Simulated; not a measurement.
# SiO2 (P3_221): O_i (8-fold void), q = 0, part 2 of 2

Wanted: the geometry of O_i (8-fold void) at charge 0 in SiO2 (P3_221), and the states that it brings. We take a cell of 72 host atoms with 1 O put in.

Plane-wave PAW DFT, PBEsol; relaxation and single points of a defect supercell.

So far. Step 2 (Relaxing the atoms, PBEsol): Among the atoms that came to bonding distance: Si39–O73 1.87 Å (from 2.48).

**3. Single point**

Level of this step: plane-wave PAW DFT, PBEsol; single point of a neutral defect supercell on the structure relaxed with PBEsol.

The relaxed structure is kept and the sampling changed to a 2×2×2 shifted mesh. This run also reports how far each state near the gap is spread, and the spin density at the nuclei.

The sampling is now a 2×2×2 shifted mesh.

q0_M2.point/input.yaml

```yaml
crystal:
  checkpoint: "../q0_M2.relax.run"
  host: checkpoint
basis:
  ecutwfc: 420
  xc_grid: 2
hamiltonian:
  xc: pbesol
kpoints:
  mp_grid: { grid: [2, 2, 2], shift: [0.5, 0.5, 0.5] }
magnetization:
  spin_polarized: true
  initial_magnetization: 2
  spin_locking: { lock_magnetization: hard }
scf:
  occupations: { method: fermi_dirac, width: 0.01 }
  max_iter: 80
output:
  forces: true
  eigenvalues: true
  charged_corrections:
    epsilon: [2.49, 2.49, 2.52]
    static_epsilon: [4.62, 4.62, 4.85]
    defect_position: [1.0, 0.173757, 0.416667]
  eigenstates: { localisation: true }
  populations: true
  efg: {}
  band_densities: [{ bands: [v1, v1] }, { bands: [c1, c1] }]
  write_density: true
  write_potential: true
  volumetric_format: npy
  elf: true
checkpoint:
  read: "../q0_M2.relax.run"
  write: "../q0_M2.point.run"
  compress: false
  write_wavefunctions: false
  write_every: 100000
```

The run is started by

```sh
> dft run input.yaml --threads 8 --pin off --max-ram 22609MiB --backend cpu --events-out ev --progress --plain --runs-dir out
```

Numbers of over 12 decimals in the logs are rounded to 6 here.

The program printed:

```text
[...]
crystal.checkpoint: the structure is that of <dir>, a `relax` run, at its step 13: its result, under pbesol at a charge of 0 e; 73 atoms read, 0 with a starting moment; crystal.structure_sha256 for this input is
[...]
Crystal: 73 atoms, lattice volume = 922.944 Å³
Basis set: ecut = 420 eV, 18049 PW (Γ), exchange–correlation on 144×144×150 points (8 copies of the dense FFT grid, shifted against one another)
Bands: 269, of which v1, the nominal top of the filled ones, is band 195 counted from 1 (194 counted from 0)
Symmetry: 1 space group operations
[...]
k-points: 4 of 8 (time reversal used)
[...]
Stability of the state it starts from, as read at its close in the collinear treatment: not read negative (Ritz values of 1 − χ₀K, real part plus size of imaginary part, from 0.96 to 1.1, by its mixing steps under no symmetry); [...]
Starting moments: Σ|m| = 2 μB on 73 of 73 sites; this step starts from the density that it was given
[...]
iter 1 solved again at ethr=3.60e-7 eV; its pass at ethr=3.10e-3 eV (dr2=1.41e-3 eV) is discarded
[...]
SCF iter   6: F=-42473.652070 eV  HF=-42473.652070 eV  |F-HF|=3.89e-8  |Δ(HF+E_count)|=   4.14e-8  Δρ=1.77e-6 (↑1.09e-6 ↓1.77e-6)  dr2=5.86e-8  dr2_m=3.37e-9  M=2.000 μB ∫|m|=2.112 μB  ethr=2.56e-11  ⟨swp⟩=10.6  Hψ=12702  notcnv=0
SCF 1 converged in 6 iterations: F = -42473.652070 eV  dr2 = 5.86e-8
[...]
SCF converged after 6 iterations
[...]
Magnetization: 2.0000 μB (196.0000 up, 194.0000 down)
Absolute magnetization: 2.1122 μB (∫|ρ↑−ρ↓|, with the PAW one-centre terms)
[...]
Per-site moments (μB) at R_I (Å): [(-0.000149093, 0.666275), (-2.1784435476969104e-5, 0.667208), (-9.793640291622502e-6, 0.664762), [... 70 left out ...]
Free energy (F): -42473.652070 eV
[...]
Internal energy: -42473.652070 eV  (E = F + TS)
E sigma→0 (E₀):  -42473.652070 eV
Fermi energy:    3.267163 (↑ 5.530927, ↓ 3.267163) eV
[...]
--- Forces (eV/Å), atoms counted from 1 ---
  atom   1  Si    -0.00245582     0.00110298    -0.00041437
  atom   2  Si     0.00109784    -0.00384131     0.00015802
  [... 1 atom left out ...]
  atom   4  O     -0.00808741     0.00457781    -0.00147526
  atom   5  O      0.00136432    -0.00141347    -0.00004299
  [... 1 atom left out ...]
  atom   7  O     -0.00456829     0.00472231     0.00580579
  [... 3 atoms left out ...]
  atom  11  Si     0.00018158    -0.00286149     0.00042163
  [... 3 atoms left out ...]
  atom  15  O      0.00373666    -0.00174445    -0.00494610
  [... 23 atoms left out ...]
  atom  39  Si    -0.00235495    -0.02398757    -0.01091492
  [... 5 atoms left out ...]
  atom  45  O      0.01457818     0.00527192     0.00563834
  [... 7 atoms left out ...]
  atom  53  O     -0.00008713     0.00098349    -0.00089627
  [... 5 atoms left out ...]
  atom  59  O      0.00307420     0.00972252     0.01057735
  [... 13 atoms left out ...]
  atom  73  O      0.00067055    -0.00996658    -0.00641451
  max |Σ_I F_I| component: 2.20e-5 eV/Å
--- PAW observables at the nuclei: V_zz in 10²¹ V/m², potentials from the cell's mean, atoms counted from 1 ---
  [... 6 lines on atoms farther from the defect left out ...]
  atom   4  O  V_zz =    +9.103249   η = 0.1627   by run symmetry: allowed
            electrostatic potential = -618.573767 V   contact ρ = 2140.332846 e/Å³   contact ρ_s (e/Å³): all electrons +0.105608, valence +0.188844
  atom   5  O  V_zz =    +9.493820   η = 0.1837   by run symmetry: allowed
[...]
atom   7  O  V_zz =    +9.633338   η = 0.0664   by run symmetry: allowed
[...]
atom  11  Si V_zz =    +1.138252   η = 0.2502   by run symmetry: allowed
[...]
atom  15  O  V_zz =    +9.455774   η = 0.2220   by run symmetry: allowed
[...]
atom  39  Si V_zz =    -1.001199   η = 0.4421   by run symmetry: allowed
[...]
atom  45  O  V_zz =    +7.193823   η = 0.5631   by run symmetry: allowed
[...]
atom  53  O  V_zz =    +8.638279   η = 0.2304   by run symmetry: allowed
[...]
atom  59  O  V_zz =    +8.083916   η = 0.5576   by run symmetry: allowed
[...]
atom  73  O  V_zz =   -17.678880   η = 0.0492   by run symmetry: allowed
[...]
--- Band table (eV; the first three rows and the last of 8) ---
[...]
[... further k-points left out ...]
--- Löwdin populations: 73 sites ---
  site symbol       q [e]    m [muB]
     0     Si      2.2434    -0.0077
     1     Si      2.2338    -0.0001
  [... 1 atom left out ...]
     3      O      6.7492     0.0510
     4      O      6.7736     0.0001
  [... 1 atom left out ...]
     6      O      6.7702     0.0064
  [... 3 atoms left out ...]
    10     Si      2.2371    -0.0016
  [... 3 atoms left out ...]
    14      O      6.7676     0.0068
  [... 23 atoms left out ...]
    38     Si      2.2760    -0.0287
  [... 5 atoms left out ...]
    44      O      6.6957     0.1839
  [... 7 atoms left out ...]
    52      O      6.7267     0.1037
  [... 5 atoms left out ...]
    58      O      6.6959     0.2006
  [... 13 atoms left out ...]
    72      O      6.1940     1.4432
  spilling = 0.013530 (of n_electrons = 390.000000)
--- Band densities, each state counted as filled ---
  window                                       electrons  max residual (eV)  cut levels
  bands: [v1, v1]                    1.000000 + 1.000000             2.4e-4           0
  bands: [c1, c1]                    1.000000 + 1.000000             2.3e-4           0
```

Wall time 1.8 min (8 threads of Arm Neoverse V2, shared host); peak memory 8.1 GiB.

In the SCF lines HF is the Harris–Foulkes energy and dr2 the Hartree energy of the density residual, in eV; the loop may stop once dr2 is under the threshold and the program's other checks hold. Hψ counts applications of the Hamiltonian.

Under PBEsol at a 2×2×2 shifted mesh the largest force component on this structure is 0.02 eV/Å.

States next to the filling edge at the first k-point, on the run's own zero (eigenstates.tsv). The participation number counts the atoms that a state is spread over, of 73; bands count from 0.

```tsv
spin	band	energy (eV)	occupation	participation	largest share on	share
down	188	2.246	1.00	43.2	O17	0.05
down	189	2.281	1.00	37.8	O17	0.05
down	190	2.315	1.00	38.6	O22	0.06
down	191	2.350	1.00	22.0	O58	0.12
down	192	2.394	1.00	10.0	O58	0.25
down	193	2.623	1.00	4.6	O73	0.42
down	194	3.904	0.00	2.2	O73	0.65
down	195	4.073	0.00	2.2	O73	0.66
down	196	8.969	0.00	68.6	O33	0.02
down	197	9.614	0.00	50.9	O31	0.03
down	198	9.680	0.00	50.3	O67	0.04
up	190	2.245	1.00	39.3	O54	0.05
up	191	2.267	1.00	31.0	O45	0.08
up	192	2.287	1.00	40.2	O73	0.05
up	193	2.325	1.00	41.7	O22	0.05
up	194	2.364	1.00	22.5	O60	0.11
up	195	2.525	1.00	8.3	O58	0.27
up	196	8.956	0.00	68.8	O33	0.02
up	197	9.608	0.00	51.3	O31	0.03
up	198	9.663	0.00	51.1	O67	0.04
up	199	9.825	0.00	64.2	O13	0.03
up	200	10.250	0.00	61.8	O18	0.03
```

Under PBEsol at the first k-point of a 2×2×2 shifted mesh, the highest filled state is spin down, spread over 5 of 73 atoms, and the lowest empty one, 1.28 eV above it, is spin down, spread over 2 of 73 atoms.

Valence electrons by atom (Löwdin), nearest atoms first, with the excess over far atoms of the same element, which can also hold differences between inequivalent host sites (the log counts sites from 0):

```tsv
atom	distance from the centre (Å)	electrons	excess
O73	0.45	6.194	-0.579
O53	2.31	6.727	-0.046
Si39	2.32	2.276	0.041
O7	2.40	6.770	-0.003
O15	2.42	6.768	-0.006
O4	2.43	6.749	-0.024
O59	2.47	6.696	-0.077
Si11	2.48	2.237	0.002
```

The largest moments in the atoms' spheres: O73 1.21, O59 0.16, O45 0.15, O53 0.09, O4 0.04, O58 0.01 μB.

Contact couplings A = (2/3) μ0 ge μB gN μN ρs / (2S h), for each element's most abundant magnetic isotope:

```tsv
atom	isotope	distance from the centre (Å)	contact spin density (e/Å³)	A (MHz)
O59	17O	2.47	0.607	-27.3
Si39	29Si	2.32	-0.246	16.2
O73	17O	0.45	0.301	-13.5
O53	17O	2.31	0.212	-9.5
O4	17O	2.43	0.106	-4.7
O45	17O	2.54	0.0402	-1.8
O43	17O	2.89	-0.0356	1.6
Si1	29Si	2.88	-0.0231	1.5
Si10	29Si	2.80	-0.0215	1.4
O61	17O	4.70	0.0303	-1.4
```

Spin density in the bc plane at fractional x = 1.000, through the centre, with atoms of Si and O within 0.45 Å of it.

Ten even steps from '0' (0.00 e/Å³) to '9' (0.52 e/Å³), each cell a mean:
```
0000000000000000000000000000
0000000000000000000000000000
0000000000000000000000000000
0000000000000000000000000000
0000000000000000000000000000
0000000000000000000000000000
0000000000000000000000000000
0000000000000000000000000000
0000000000000000000000000000
0000000000000000000000000000
0000000000000000000000000000
0000000000000000000000000000
0000111000000000000000000000
0002254100000000000000000000
0013695100000000000000000000
0001442000000000000000000000
0000000000000000000000000000
0000000000000000000000000000
0000000000000000000000000000
0000000000000000000000000000
0000000000000000000000000000
0000000000000000000000000000
0000000000000000000000000000
0000000000000000000000000000
```
Columns run along b (9.9 Å), rows up along c (10.9 Å). Atoms in or near the plane, at fractional coordinates: Si at (0.24, 0.16), Si at (0.23, 0.67), Si at (0.74, 0.17), Si at (0.73, 0.67), O at (0.14, 0.40).

Valence density in the bc plane at fractional x = 1.000, through the centre, with atoms of Si and O within 0.45 Å of it. It is the smooth field of the valence electrons, not physical close to the nuclei.

Values in e/Å³, 13 rows by 16 columns, each cell a mean:
```
0.0 0.0 0.0 0.0 0.1 0.2 0.1 0.0 0.0 0.0 0.0 0.0 0.1 0.1 0.1 0.0
0.0 0.0 0.0 0.0 0.1 0.1 0.1 0.0 0.0 0.0 0.0 0.0 0.1 0.1 0.1 0.0
0.0 0.0 0.1 0.1 0.6 1.1 0.4 0.0 0.0 0.0 0.1 0.1 0.5 1.1 0.4 0.0
0.0 0.1 0.3 0.3 0.6 0.8 0.2 0.0 0.0 0.1 0.2 0.3 0.6 0.8 0.3 0.0
0.0 0.1 0.3 0.2 0.3 0.4 0.1 0.0 0.0 0.1 0.3 0.2 0.3 0.4 0.1 0.0
0.0 0.1 0.2 0.2 0.6 1.2 0.4 0.0 0.0 0.1 0.2 0.2 0.7 1.1 0.4 0.0
0.0 0.1 0.3 0.2 0.2 0.3 0.1 0.0 0.0 0.0 0.0 0.1 0.2 0.4 0.1 0.0
0.0 0.4 2.4 1.7 0.2 0.0 0.0 0.0 0.0 0.0 0.0 0.0 0.0 0.0 0.0 0.0
0.0 0.1 0.6 0.5 0.2 0.3 0.1 0.0 0.0 0.0 0.0 0.1 0.2 0.4 0.2 0.0
0.0 0.1 0.1 0.2 0.5 1.1 0.4 0.1 0.0 0.1 0.2 0.2 0.6 1.0 0.3 0.0
0.0 0.1 0.3 0.2 0.3 0.4 0.2 0.0 0.0 0.1 0.3 0.2 0.3 0.4 0.1 0.0
0.0 0.1 0.2 0.3 0.6 0.8 0.3 0.0 0.0 0.1 0.2 0.3 0.6 1.0 0.4 0.0
0.0 0.0 0.1 0.1 0.7 1.4 0.5 0.0 0.0 0.0 0.1 0.1 0.5 1.1 0.4 0.1
```
Columns run along b (9.9 Å), rows up along c (10.9 Å). Atoms in or near the plane, at fractional coordinates: Si at (0.24, 0.16), Si at (0.23, 0.67), Si at (0.74, 0.17), Si at (0.73, 0.67), O at (0.14, 0.40).

Electrostatic potential energy in the bc plane at fractional x = 1.000, through the centre, with atoms of Si and O within 0.45 Å of it. With pseudopotentials it is smooth inside the atoms' cores, unlike the true potential.

Ten even steps from '_' (-46 eV) to '@' (11 eV), each cell a mean:
```
@@@@@@@@@@@@@@@@@@@@@@@@@@@@@@@@@@@@@@@@@@@@@@@@@@@@@@@@
@@@@@@@@@@@@@@@@@@@@@@@@@@@@@@@@@@@@@@@@@@@@@@@@@@@@@@@@
@@@@@@@@@@@@@@@@@@@@@@@@@@@@@@@@@@@@@@@@@@@@@@@@@@@@@@@@
@@@@@@@@@@@@@@@@@@@@@@@@@@@@@@@@@@@@@@@@@@@@@@@@@@@@@@@@
@@@@@@@@@@@@@@@@%%##%%@@@@@@@@@@@@@@@@@@@@@@%%##%%@@@@@@
@@@@@@@@@@%%######++%%@@@@@@@@@@@@@@@@%%######++##@@@@@@
@@@@@@@@##==..::++##@@@@@@@@@@@@@@@@##==::::++##@@@@@@@@
@@@@@@%%++______..##@@@@@@@@@@@@@@%%**______..##@@@@@@@@
@@@@@@%%**..____--##@@@@@@@@@@@@@@%%**..____--##@@@@@@@@
@@@@@@@@%%**++++**##%%@@@@@@@@@@@@@@%%**==++**##@@@@@@@@
@@@@@@@@@@@@%%%%##**%%@@@@@@@@@@@@@@@@@@%%%%##**%%@@@@@@
@@@@@@@@@@@@@@@@@@@@@@@@@@@@@@@@@@@@@@@@@@@@@@@@@@@@@@@@
@@@@@@@@%%%%@@@@@@@@@@@@@@@@@@@@@@@@@@@@@@@@@@@@@@@@@@@@
@@@@@@%%====##@@@@@@@@@@@@@@@@@@@@@@@@@@@@@@@@@@@@@@@@@@
@@@@@@##----##@@@@@@@@@@@@@@@@@@@@@@@@@@@@@@@@@@@@@@@@@@
@@@@@@@@%%##@@@@@@@@@@@@@@@@@@@@@@@@@@@@@@@@@@@@@@@@@@@@
@@@@@@@@@@@@@@@@@@@@@@@@@@@@@@@@@@@@@@@@@@@@%%%%@@@@@@@@
@@@@@@@@@@%%%%%%%%**##@@@@@@@@@@@@@@@@%%######**%%@@@@@@
@@@@@@@@%%++----++##%%@@@@@@@@@@@@@@##==::::++##@@@@@@@@
@@@@@@%%**..____::##%%@@@@@@@@@@@@%%**______..##@@@@@@@@
@@@@@@%%**..____::##%%@@@@@@@@@@@@%%**::____::##@@@@@@@@
@@@@@@@@%%++----++##%%@@@@@@@@@@@@@@%%**++++****%%@@@@@@
@@@@@@@@@@%%%%%%**==##@@@@@@@@@@@@@@@@@@%%%%##++##@@@@@@
@@@@@@@@@@@@@@@@%%##%%@@@@@@@@@@@@@@@@@@@@@@@@%%@@@@@@@@
```
Columns run along b (9.9 Å; values clipped at the 3rd and 97th percentile), rows up along c (10.9 Å). Atoms in or near the plane, at fractional coordinates: Si at (0.24, 0.16), Si at (0.23, 0.67), Si at (0.74, 0.17), Si at (0.73, 0.67), O at (0.14, 0.40).

**4. Summary of results**

| Item | Value |
| --- | --- |
| charge | 0 |
| total moment | 2.00 μB, locked in the input |
| energy over the lowest state of this charge, uncorrected | 1.19 eV |
| energy gained in the first finished relaxation of this state as set up | 3.53 eV, from the start as set up |
| largest displacement from the places given at the start | 0.46 Å |
| neighbours of O73 | Si 1.87, O 2.15, O 2.23, O 2.37, O 2.51, O 2.52 Å |
| highest filled state at the first k-point | spin down, spread over 5 of 73 atoms |
| lowest empty state at the first k-point | 1.28 eV above it, spin down, spread over 2 of 73 atoms |
| largest moment in an atom's sphere | 1.21 μB on O73 |
| largest contact hyperfine coupling | -27 MHz (17O, O59) |

**Reading.** At charge 0 the cell relaxes by 3.53 eV from its start (a figure that depends in part on that start) in its first finished relaxation; after the last one (PBEsol) atoms stand up to 0.46 Å from the places given at the start; at the first k-point the highest filled state is spread over 5 of 73 atoms and the lowest empty one lies 1.28 eV above it. Another run of this charge, with another spin or start, lies 1.19 eV lower under PBEsol at a 2×2×2 shifted mesh, so this is not the ground state. The energy fell by 3.525 eV from the randomly displaced start; against the sites as typed, O73 ends farthest off, by 0.46 Å, once the mean shift is taken out. What this leaves open: PBEsol makes the gap too small and tends to spread out bound carriers.

[Logs are printed without paths, hosts, clocks, repeated set-up lines and the standing remarks that a program may print on its own settings, such as how far it seeks lower states.]

[Hosts, paths, dates, database ids (printed as entryN), source tags and the programs' standing remarks are cut or masked in the printed files.]

[A defect's name tells the site on which it was built; relaxed atoms can leave that site.]

[For some hosts the program warned that the k-mesh of the response run may be too coarse for force constants and the static dielectric constant; such warnings are not shown here.]
